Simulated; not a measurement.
# EuP3: parallel and opposed starts

A self-consistent run ends on one state, which hangs on the start. Several orders of EuP3 are therefore started and their energies compared.

Calculated with an electronic-structure code; LDA with U = 7.8 eV on Eu f; plane-wave spin-polarised DFT, collinear, default PAW files, self-consistent single point.

### Step 1. Starting point

The structure is monoclinic, space group C2/m (No. 12). The conventional cell has a = 8.956 Å, b = 7.241 Å, c = 5.575 Å, α = 90.00°, β = 112.86°, γ = 90.00°. Nearest to Eu lie 10 P at 2.96 to 3.40 Å. P has 3 P at 2.20 to 3.44 Å and 4 Eu at 2.96 to 3.40 Å nearest. Nearest to P lie 4 P at 2.20 to 3.32 Å and 2 Eu at 3.13 to 3.38 Å. Farther neighbours are not listed.

### Step 2. Order 1, typed as ferro ++

A self-consistent run from these starting moments shows which magnetic state they lead to.

All moments start parallel, the simplest order.

The input, input.yaml:

```yaml
crystal:
  lattice:
    - [4.4780938477, -3.62029301, 0.0]
    - [4.4780938477, 3.62029301, 0.0]
    - [-2.1660159841, 0.0, 5.1374208114]
  atoms:
    - { symbol: Eu, position: [0.83700755, 0.83700755, 0.14724411], spin: 7.0 }
    - { symbol: Eu, position: [0.16299245, 0.16299245, 0.85275589], spin: 7.0 }
    - { symbol: P, position: [0.61791313, 0.10184328, 0.68387863] }
    - { symbol: P, position: [0.10184328, 0.61791313, 0.68387863] }
    - { symbol: P, position: [0.38208687, 0.89815672, 0.31612137] }
    - { symbol: P, position: [0.89815672, 0.38208687, 0.31612137] }
    - { symbol: P, position: [0.49282662, 0.49282662, 0.69839662] }
    - { symbol: P, position: [0.50717338, 0.50717338, 0.30160338] }
magnetization:
  spin_polarized: true
kpoints:
  mp_grid: { grid: [8, 8, 10] }
hamiltonian:
  xc: lda
  hubbard:
    sites: [{ species: Eu, l: f, u_eff: 7.8 }]
    projectors: ortho-atomic
scf:
  occupations: { method: fermi_dirac, width: 0.1 }
checkpoint:
  write: ground.run
  compress: false
  write_wavefunctions: false
  write_every: 100000
```

Run with:

```
> dft run input.yaml --threads 4 --pin off --max-ram 8192MiB --backend cpu --events-out ev --progress --plain --runs-dir out
```

Numbers of over 12 decimals in the logs are rounded to 6 here.

Log:

```text
Engine: dft, aarch64-unknown-linux-gnu
Pseudopotentials: kind: paw
Pseudopotential: Eu, paw, valence charge 17, recommended cutoff 420 eV (normal), Eu.paw
Pseudopotential: P, paw, valence charge 5, recommended cutoff 420 eV (normal), P.paw
Functional definition: SPW92
  exchange = slater_x
  correlation = pw_c
Crystal: 8 atoms, lattice volume = 166.576 Å³
Basis set: ecut = 420 eV, 3265 PW (Γ)
Bands: 52, of which v1, the nominal top of the filled ones, is band 32 counted from 1 (31 counted from 0)
Symmetry: 4 space group operations
Space group: C2/m (ITA 12), of the structure as read, at distance tolerance 5.5e-5 Å
Magnetic group: BNS 12.58 (UNI 65), of the structure as read, at distance tolerance 5.5e-5 Å
k-points: 186 of 640
Non-local potential: Eu, projectors of the file, l = 0: 3, l = 1: 2, l = 2: 2, l = 3: 3
Non-local potential: P, projectors of the file, l = 0: 2, l = 1: 2, l = 2: 2
PAW form: soft (Blöchl's): semilocal exchange-correlation on the pseudo side does not see the compensation charge
PAW frozen core: Eu, regenerated for the run's functional, and the local potential with it (the file was generated under x = pbe(κ = 0.804, μ = 0.219515), c = pbe(β = 0.066725))
PAW frozen core: P, regenerated for the run's functional, and the local potential with it (the file was generated under x = pbe(κ = 0.804, μ = 0.219515), c = pbe(β = 0.066725))
PAW one-centre angular grid: Eu, 590 points (default); XC on 64 Gauss nodes
PAW one-centre angular grid: P, 110 points (default); XC on 64 Gauss nodes
Initial density: superposition of atomic densities (chi_scale 0.1, normalization cell)
Initial wavefunctions: pseudopotential atomic-orbital guess
Functional: x = slater, c = lda
SCF iter   1: F=—  HF=-21488.878645 eV  |F-HF|=—  |Δ(HF+E_count)|=         —  Δρ=5.26e-2 (↑5.26e-2 ↓2.99e-2)  dr2=6.43e0  dr2_m=1.21e0  M=14.000 μB ∫|m|=14.184 μB  β_m=0.30  ethr=3.10e-3  ⟨swp⟩=7.5  Hψ=102863  notcnv=0  defer=1078
preconditioner: auto → Kerker (q_TF=auto, 2.326 Å⁻¹)  [metal: Δε(μ)=0.011 eV  Ē_g=12.762 eV  σ=0.100 eV  W_gap=0.03  n_scr=40 (ndim 8)  ℏωp=22.3 eV  f_vac=0.000  D(μ)=0.62/eV (n_scr^D=0)]
spin=Collinear: Kerker preconditioning applied to the charge; magnetization (m = ρ↑ − ρ↓) channel mixes plain (no charge-response kernel on spin).
SCF iter   2: F=—  HF=-21490.244070 eV  |F-HF|=—  |Δ(HF+E_count)|=    1.37e0  Δρ=3.23e-2 (↑3.23e-2 ↓2.08e-2)  dr2=2.86e0  dr2_m=4.90e-1  M=14.007 μB ∫|m|=14.208 μB  β_m=0.47  ethr=3.10e-3  ⟨swp⟩=3.4  Hψ=45076  notcnv=0  defer=3
SCF iter   3: F=—  HF=-21491.977715 eV  |F-HF|=—  |Δ(HF+E_count)|=    1.73e0  Δρ=1.23e-2 (↑1.23e-2 ↓7.68e-3)  dr2=6.95e-1  dr2_m=4.82e-2  M=14.029 μB ∫|m|=14.294 μB  β_m=0.65  ethr=3.10e-3  ⟨swp⟩=7.5  Hψ=68025  notcnv=0  defer=81
SCF iter   4: F=—  HF=-21492.075926 eV  |F-HF|=—  |Δ(HF+E_count)|=   9.82e-2  Δρ=3.09e-3 (↑3.09e-3 ↓2.42e-3)  dr2=4.11e-2  dr2_m=4.49e-3  M=14.029 μB ∫|m|=14.316 μB  β_m=0.81  ethr=1.09e-3  ⟨swp⟩=7.5  Hψ=60591  notcnv=0  defer=360
SCF iter   5: F=—  HF=-21492.142222 eV  |F-HF|=—  |Δ(HF+E_count)|=   6.63e-2  Δρ=1.33e-3 (↑1.33e-3 ↓8.23e-4)  dr2=8.41e-3  dr2_m=4.18e-4  M=14.020 μB ∫|m|=14.289 μB  β_m=0.90  ethr=6.42e-5  ⟨swp⟩=3.5  Hψ=33341  notcnv=0  defer=132
SCF iter   6: F=—  HF=-21492.147917 eV  |F-HF|=—  |Δ(HF+E_count)|=   5.70e-3  Δρ=1.60e-4 (↑1.60e-4 ↓1.60e-4)  dr2=2.77e-4  dr2_m=1.36e-6  M=14.018 μB ∫|m|=14.282 μB  β_m=0.95  ethr=1.31e-5  ⟨swp⟩=2.6  Hψ=36072  notcnv=0  defer=62
SCF iter   7: F=—  HF=-21492.148923 eV  |F-HF|=—  |Δ(HF+E_count)|=   1.01e-3  Δρ=4.13e-4 (↑4.13e-4 ↓5.52e-5)  dr2=3.05e-4  dr2_m=6.56e-5  M=14.016 μB ∫|m|=14.277 μB  β_m=0.95  ethr=4.33e-7  ⟨swp⟩=2.3  Hψ=33362  notcnv=0  defer=36
Initial density: handed on by an earlier stage of this run
iter 1 solved again at ethr=6.41e-7 eV; its pass at ethr=1.56e-6 eV (dr2=4.10e-4 eV) is discarded
SCF iter   1: F=—  HF=-21492.148981 eV  |F-HF|=—  |Δ(HF+E_count)|=         —  Δρ=5.36e-4 (↑5.36e-4 ↓5.53e-5)  dr2=4.96e-4  dr2_m=1.11e-4  M=14.016 μB ∫|m|=14.276 μB  ethr=6.41e-7  ⟨swp⟩=3.8  Hψ=198587  notcnv=0  defer=4
iteration 1: the SCF starts in the orbital order of the open f shells that the search before it chose, by its bands or by converging an SCF in each of two, with that order's moments; no other order was found more than 0.2 meV higher (one found slightly lower counts as degenerate)
preconditioner: auto → Kerker (q_TF=auto, 2.326 Å⁻¹)  [metal: Δε(μ)=0.003 eV  Ē_g=12.199 eV  σ=0.100 eV  W_gap=0.01  n_scr=40 (ndim 8)  ℏωp=22.3 eV  f_vac=0.000  D(μ)=0.73/eV (n_scr^D=0)]
spin=Collinear: Kerker preconditioning applied to the charge; magnetization (m = ρ↑ − ρ↓) channel mixes plain (no charge-response kernel on spin).
SCF iter   2: F=—  HF=-21492.149632 eV  |F-HF|=—  |Δ(HF+E_count)|=         —  Δρ=7.49e-4 (↑7.49e-4 ↓1.97e-4)  dr2=1.60e-3  dr2_m=1.41e-4  M=14.017 μB ∫|m|=14.280 μB  β_m=0.30  ethr=6.41e-7  ⟨swp⟩=3.3  Hψ=39575  notcnv=0  defer=3
Mixer restart at iter 2: flushing history
SCF iter   3: F=—  HF=-21492.149049 eV  |F-HF|=—  |Δ(HF+E_count)|=   5.83e-4  Δρ=2.48e-4 (↑2.48e-4 ↓1.24e-4)  dr2=3.86e-4  dr2_m=8.06e-6  M=14.017 μB ∫|m|=14.279 μB  β_m=0.36  ethr=6.41e-7  ⟨swp⟩=2.4  Hψ=36767  notcnv=0  defer=22
SCF iter   4: F=—  HF=-21492.148949 eV  |F-HF|=—  |Δ(HF+E_count)|=   9.96e-5  Δρ=7.14e-5 (↑5.58e-5 ↓7.14e-5)  dr2=8.35e-5  dr2_m=5.33e-7  M=14.017 μB ∫|m|=14.278 μB  β_m=0.68  ethr=6.02e-7  ⟨swp⟩=1.5  Hψ=22796  notcnv=0  defer=31
SCF iter   5: F=—  HF=-21492.148919 eV  |F-HF|=—  |Δ(HF+E_count)|=   2.98e-5  Δρ=3.05e-5 (↑3.05e-5 ↓1.71e-5)  dr2=2.94e-6  dr2_m=2.54e-7  M=14.016 μB ∫|m|=14.277 μB  β_m=0.84  ethr=1.31e-7  ⟨swp⟩=2.2  Hψ=31117  notcnv=0  defer=32
SCF iter   6: F=—  HF=-21492.148919 eV  |F-HF|=—  |Δ(HF+E_count)|=   9.95e-8  Δρ=3.91e-6 (↑3.91e-6 ↓3.66e-6)  dr2=2.15e-7  dr2_m=2.39e-9  M=14.016 μB ∫|m|=14.277 μB  β_m=0.85  ethr=4.60e-9  ⟨swp⟩=2.5  Hψ=32440  notcnv=0  defer=32
SCF iter   7: F=-21492.148919 eV  HF=-21492.148919 eV  |F-HF|=1.62e-9  |Δ(HF+E_count)|=   5.78e-8  Δρ=1.38e-6 (↑1.38e-6 ↓1.29e-6)  dr2=1.47e-8  dr2_m=1.79e-10  M=14.016 μB ∫|m|=14.277 μB  ethr=1.56e-10  ⟨swp⟩=9.2  Hψ=97840  notcnv=0
SCF 1 converged in 7 iterations: F = -21492.148919 eV  dr2 = 1.47e-8
  greatest PAW one-centre occupation: 1.000 electrons in one spin orbital (limit 2), on the Eu atom at site 1 (counted from 0), in its partial waves of l = 0
SCF converged after 14 iterations (7 of them in the search for the orbital order of the open f shells)
Magnetization: 14.0163 μB (39.0082 up, 24.9918 down)
Absolute magnetization: 14.2773 μB (∫|ρ↑−ρ↓|, with the PAW one-centre terms)
Spin contamination: 0.0520 ħ² per cell (⟨S²⟩ above its minimum at these occupations)
Per-site moments (μB) at R_I (Å): [(6.870282, 1.222043), (6.870282, 1.222043), (-0.019343, 0.907509), (-0.019343, 0.907509), (-0.019343, 0.907509), (-0.019343, 0.907509), (-0.00624872, 0.907509), (-0.00624872, 0.907509)]
Free energy (F): -21492.148919 eV
Harris-Foulkes:  -21492.148919 eV  (|F-HF|=1.62e-9)
Internal energy: -21492.123952 eV  (E = F + TS)
E sigma→0 (E₀):  -21492.136436 eV
Entropy (-TS):   -0.024967 eV (-3.121 meV/atom)
Fermi energy:    9.906910 eV
--- Per-component energies (eV) ---
  E_band       = 16.883815
  E_kinetic    = 1127.584318
  E_local      = -4649.102017  (includes V_loc(G=0)·N_el)
  E_nonlocal   = 1186.176274
  E_hartree    = 1845.695346
  E_xc         = -719.212508
  E_vxc        = -771.383860  (∫ρ·V_xc dr)
  E_hubbard    = 0.476210  (on-site DFT+U / exact-exchange correction)
  E_vhub       = -53.335634  (the Hubbard potential's part of the band-sum identity)
  E_paw        = -15625.998155  (= ΣΔE_a)
  E_vpaw       = -514.443573  (= ΣTr[D̂ρ^β])
  E_aug_tail   = 0.000018  (compensation charges beyond the density's cutoff)
  E_ewald      = -4660.717324
  E_core_change = 2.973886  (= ΣΔE_core)
  E_smearing   = -0.024967  (= −TS)
  E_closure    = 0.000000  (closes the sum)
  Σ components = -21492.148919   (vs F -21492.148919, Δ=0.00e0)
--- Band table (eV; the first three rows and the last of 372) ---
  k-point 0 ↑: bands = [... 28 lower, 7.2949, 7.3091, 7.3143, 7.3372, 7.3508, 7.5381, 7.7365, 7.9773, ... 16 higher]
  k-point 1 ↑: bands = [... 28 lower, 7.3003, 7.3092, 7.3140, 7.3307, 7.3478, 7.5138, 7.6696, 7.9482, ... 16 higher]
  k-point 2 ↑: bands = [... 28 lower, 7.2958, 7.3029, 7.3150, 7.3331, 7.3416, 7.4631, 7.5653, 7.8999, ... 16 higher]
  k-point 185 ↓: bands = [... 28 lower, 11.8435, 12.0122, 12.2827, 12.4631, 13.0178, 13.2516, 13.5123, 14.1185, ... 16 higher]
Occupation matrices written to <dir>
```

The job ended after 3.4 min (4 threads of Arm Neoverse V1, shared host; peak memory 2.5 GiB; 12 min of CPU time).

Reading the cycles: dr2 is the Hartree energy of the density residual (eV), the measure of convergence; HF is the Harris–Foulkes estimate of the energy, which meets the free energy F at convergence.

Site moment by atom:

```csv
atom,site moment (μB)
Eu1,6.87
Eu2,6.87
P3,-0.02
P4,-0.02
P5,-0.02
P6,-0.02
P7,-0.01
P8,-0.01
```

The run ends ferromagnetic, with moments up to 6.87 μB.

### Step 3. Run 2 (antiferro +−)

Now an order with opposed moments, at the same cutoff and smearing.

Changes to input.yaml since step 2:

```diff
@@ -7,3 +7,3 @@
     - { symbol: Eu, position: [0.83700755, 0.83700755, 0.14724411], spin: 7.0 }
-    - { symbol: Eu, position: [0.16299245, 0.16299245, 0.85275589], spin: 7.0 }
+    - { symbol: Eu, position: [0.16299245, 0.16299245, 0.85275589], spin: -7.0 }
     - { symbol: P, position: [0.61791313, 0.10184328, 0.68387863] }
@@ -30 +30,6 @@
   write_every: 100000
+output:
+  write_density: true
+  write_potential: true
+  elf: true
+  volumetric_format: npy
```

Log:

```text
[...]
Crystal: 8 atoms, lattice volume = 166.576 Å³
Basis set: ecut = 420 eV, 3265 PW (Γ)
Bands: 52, of which v1, the nominal top of the filled ones, is band 32 counted from 1 (31 counted from 0)
Symmetry: 2 space group operations
[...]
k-points: 186 of 640 (time reversal used)
[...]
Starting magnetic order: antiferromagnet; an inversion exchanges its spin sublattices: spin-degenerate at every k-point
[...]
SCF iter   1: F=—  HF=-21488.893311 eV  |F-HF|=—  |Δ(HF+E_count)|=         —  Δρ=4.26e-2 (↑4.26e-2 ↓4.26e-2)  dr2=6.41e0  dr2_m=1.20e0  M=-0.000 μB ∫|m|=14.101 μB  β_m=0.30  ethr=3.10e-3  ⟨swp⟩=8.1  Hψ=105058  notcnv=0  defer=733
[...]
SCF iter   8: F=-21492.143462 eV  HF=-21492.143463 eV  |F-HF|=1.09e-8  |Δ(HF+E_count)|=   4.35e-8  Δρ=1.98e-6 (↑1.82e-6 ↓1.98e-6)  dr2=2.71e-8  dr2_m=9.45e-10  M=-0.000 μB ∫|m|=14.203 μB  ethr=1.56e-10  ⟨swp⟩=6.6  Hψ=86269  notcnv=0
SCF 1 converged in 8 iterations: F = -21492.143462 eV  dr2 = 2.71e-8
[...]
SCF converged after 15 iterations (7 of them in the search for the orbital order of the open f shells)
Magnetization: -0.0000 μB (32.0000 up, 32.0000 down)
Absolute magnetization: 14.2037 μB (∫|ρ↑−ρ↓|, with the PAW one-centre terms)
[...]
Per-site moments (μB) at R_I (Å): [(6.869999, 1.222043), (-6.870008, 1.222043), (0.00369606, 0.907509), (0.00369606, 0.907509), (-0.00369588, 0.907509), (-0.00369588, 0.907509), (-0.00465583, 0.907509), (0.00465616, 0.907509)]
Free energy (F): -21492.143462 eV
[...]
Internal energy: -21492.118276 eV  (E = F + TS)
E sigma→0 (E₀):  -21492.130869 eV
Entropy (-TS):   -0.025186 eV (-3.148 meV/atom)
Fermi energy:    9.916599 eV
[...]
--- Band table (eV; the first three rows and the last of 372) ---
  k-point 0 ↑: bands = [... 28 lower, 8.0100, 8.0770, 8.6101, 9.7567, 10.1037, 10.7102, 11.3100, 12.4004, ... 16 higher]
  k-point 1 ↑: bands = [... 28 lower, 7.9382, 8.0721, 8.5572, 9.8137, 10.0984, 10.9880, 11.3689, 12.0406, ... 16 higher]
  k-point 2 ↑: bands = [... 28 lower, 7.8327, 8.0341, 8.4471, 9.9778, 10.1006, 11.3821, 11.6357, 11.6565, ... 16 higher]
  k-point 185 ↓: bands = [... 28 lower, 7.7148, 8.0046, 8.3219, 8.7477, 10.4349, 10.6197, 11.2885, 11.7068, ... 16 higher]
Occupation matrices written to <dir>
```

Wall time 4.7 min (4 threads); peak memory 2.8 GiB.

Site moment by atom:

```csv
atom,site moment (μB)
Eu1,6.87
Eu2,-6.87
P3,0.00
P4,0.00
P5,0.00
P6,0.00
P7,0.00
P8,0.00
```

The run ends antiferromagnetic, with moments up to 6.87 μB, 0.682 meV an atom above the first run in free energy.

Spin density in the ac plane of the conventional cell at fractional y = 0.000, with atoms of Eu and P within 0.2 Å of it.

Ten even steps from '0' (-13 e/Å³) to '9' (14 e/Å³), each cell a mean:
```
4444334444444444444444444
4442024444444444444444444
4431034444444444444444444
4443344444444444444444444
4444444444444444444444444
4444444444444444444444444
4444444444444444444444444
4444444444444444444444444
4444444444444444444444444
4444444444444444444444444
4444444444444444444445544
4444444444444444444567654
4444444444444444444589654
4444444444444444444577544
4444444444444444444555444
```
Columns run along a (9.0 Å), rows up along c (5.6 Å), edges of the conventional cell, whose origin can differ from the input's. Atoms in or near the plane, at fractional coordinates: Eu at (0.84, 0.15), Eu at (0.16, 0.85), P at (0.49, 0.70), P at (0.51, 0.30).

Valence density in the ac plane of the conventional cell at fractional y = 0.000, with atoms of Eu and P within 0.2 Å of it. It is the smooth field of the valence electrons, not physical close to the nuclei.

Ten steps, logarithmic in the rise over the least value, from '_' (0 e/Å³) to '@' (13 e/Å³), each cell a mean:
```
__..==**%%##**--..______............::----::..____
..--**%%@@%%**--..__....::----::..........________
..==##@@@@%%++::__..::----------..________________
::==**%%##++--....::----::------..________________
..--==++==::..__..::--::__::--::..________________
__..::::..______..::----------..__________________
________________..::----==--::..__________________
__________________..::--------::..________________
__________________..::--==------::..________....__
__________________..::--::::----::..____::------..
..________________::----....----......--++****++::
..______________..::----------::....::++%%@@%%**--
________________..::------::....__..==##@@@@%%++::
______....::::......::::::..______::++##@@%%##==..
____..--++++==::..........______..::==**##**==..__
```
Columns run along a (9.0 Å), rows up along c (5.6 Å), edges of the conventional cell, whose origin can differ from the input's. Atoms in or near the plane, at fractional coordinates: Eu at (0.84, 0.15), Eu at (0.16, 0.85), P at (0.49, 0.70), P at (0.51, 0.30).

ELF in the ac plane of the conventional cell at fractional y = 0.000, with atoms of Eu and P within 0.2 Å of it. It is the smooth field of the valence electrons, not physical close to the nuclei.

Ten even steps from '0' (0.02) to '9' (0.95), each cell a mean:
```
0157777410113566213553100
0475257400246899510110000
1673266202466899720000100
1677773014630389720001110
1467630035510287410001110
0132100136523675200001110
0000000135678874200000100
0000000024689875310000000
0011000013688656420000110
0011100014772036520024541
0011100037850046310367763
0011000159983454202765773
0000000149998642015731673
0000232126886310026745751
0014676312432111026777520
```
Columns run along a (9.0 Å), rows up along c (5.6 Å), edges of the conventional cell, whose origin can differ from the input's. Atoms in or near the plane, at fractional coordinates: Eu at (0.84, 0.15), Eu at (0.16, 0.85), P at (0.49, 0.70), P at (0.51, 0.30).

### Step 4. Start 3: antiferro q=(0,1/2,0) +−+−

Wavevectors q are in fractions of the reciprocal vectors of the first cell as typed.

The cell is doubled to 16 atoms to hold this order.

The input, input.yaml:

```yaml
crystal:
  lattice:
    - [4.4780938477, -3.62029301, 0.0]
    - [8.9561876954, 7.24058602, 0.0]
    - [-2.1660159841, 0.0, 5.1374208114]
  atoms:
    - { symbol: Eu, position: [0.83700755, 0.418503775, 0.14724411], spin: 7.0 }
    - { symbol: Eu, position: [0.83700755, 0.918503775, 0.14724411], spin: -7.0 }
    - { symbol: Eu, position: [0.16299245, 0.081496225, 0.85275589], spin: 7.0 }
    - { symbol: Eu, position: [0.16299245, 0.581496225, 0.85275589], spin: -7.0 }
    - { symbol: P, position: [0.61791313, 0.05092164, 0.68387863] }
    - { symbol: P, position: [0.61791313, 0.55092164, 0.68387863] }
    - { symbol: P, position: [0.10184328, 0.308956565, 0.68387863] }
    - { symbol: P, position: [0.10184328, 0.808956565, 0.68387863] }
    - { symbol: P, position: [0.38208687, 0.44907836, 0.31612137] }
    - { symbol: P, position: [0.38208687, 0.94907836, 0.31612137] }
    - { symbol: P, position: [0.89815672, 0.191043435, 0.31612137] }
    - { symbol: P, position: [0.89815672, 0.691043435, 0.31612137] }
    - { symbol: P, position: [0.49282662, 0.24641331, 0.69839662] }
    - { symbol: P, position: [0.49282662, 0.74641331, 0.69839662] }
    - { symbol: P, position: [0.50717338, 0.25358669, 0.30160338] }
    - { symbol: P, position: [0.50717338, 0.75358669, 0.30160338] }
magnetization:
  spin_polarized: true
kpoints:
  mp_grid: { grid: [8, 4, 10] }
hamiltonian:
  xc: lda
  hubbard:
    sites: [{ species: Eu, l: f, u_eff: 7.8 }]
    projectors: ortho-atomic
scf:
  occupations: { method: fermi_dirac, width: 0.1 }
checkpoint:
  write: ground.run
  compress: false
  write_wavefunctions: false
  write_every: 100000
```

Log:

```text
Engine: dft, aarch64-unknown-linux-gnu
Pseudopotentials: kind: paw
Pseudopotential: Eu, paw, valence charge 17, recommended cutoff 420 eV (normal), Eu.paw
Pseudopotential: P, paw, valence charge 5, recommended cutoff 420 eV (normal), P.paw
Functional definition: SPW92
  exchange = slater_x
  correlation = pw_c
Crystal: 16 atoms, lattice volume = 333.152 Å³
Basis set: ecut = 420 eV, 6531 PW (Γ)
Bands: 100, of which v1, the nominal top of the filled ones, is band 64 counted from 1 (63 counted from 0)
Symmetry: 2 space group operations
[...]
SCF iter   6: F=—  HF=-42984.284048 eV  |F-HF|=—  |Δ(HF+E_count)|=   2.06e-2  Δρ=2.19e-4 (↑2.11e-4 ↓2.19e-4)  dr2=8.47e-4  dr2_m=2.67e-5  M=0.000 μB ∫|m|=28.439 μB  β_m=0.94  ethr=1.46e-5  ⟨swp⟩=2.8  Hψ=58737  notcnv=0  defer=67
SCF iter   7: F=—  HF=-42984.288771 eV  |F-HF|=—  |Δ(HF+E_count)|=   4.72e-3  Δρ=5.12e-4 (↑5.12e-4 ↓4.84e-4)  dr2=1.71e-3  dr2_m=3.78e-4  M=-0.000 μB ∫|m|=28.421 μB  β_m=0.94  ethr=6.61e-7  ⟨swp⟩=2.2  Hψ=56219  notcnv=0  defer=23
Initial density: handed on by an earlier stage of this run
```

It took 6.5 min on 4 threads; peak memory 6.9 GiB.

Residual by cycle:

cycle, log10 residual and a bar from the least value:
```
        1        1.1 ##############################
        2        0.7 ###########################
        3        0.2 #######################
        4       -1.1 ##############
        5       -1.7 ##########
        6       -3.1 
        7       -2.8 ##
```

The run was cut off at its time limit.

After 7 cycles the residual stands at 0.0017.

(Part 1 of 2 ends here.)

[Logs and program files are shortened in this print: banners, set-up blocks, solver, clock and traceback lines can be left out without a mark of their own.]

[Logs are printed without paths, hosts, clocks, repeated set-up lines and the standing remarks that a program may print on its own settings, such as how far it seeks lower states.]

[Hosts, paths, dates, database ids (printed as entryN), source tags and the programs' standing remarks are cut or masked in the printed files.]

[Where a cell is said to come from a database of computed structures, the database is the Materials Project.]
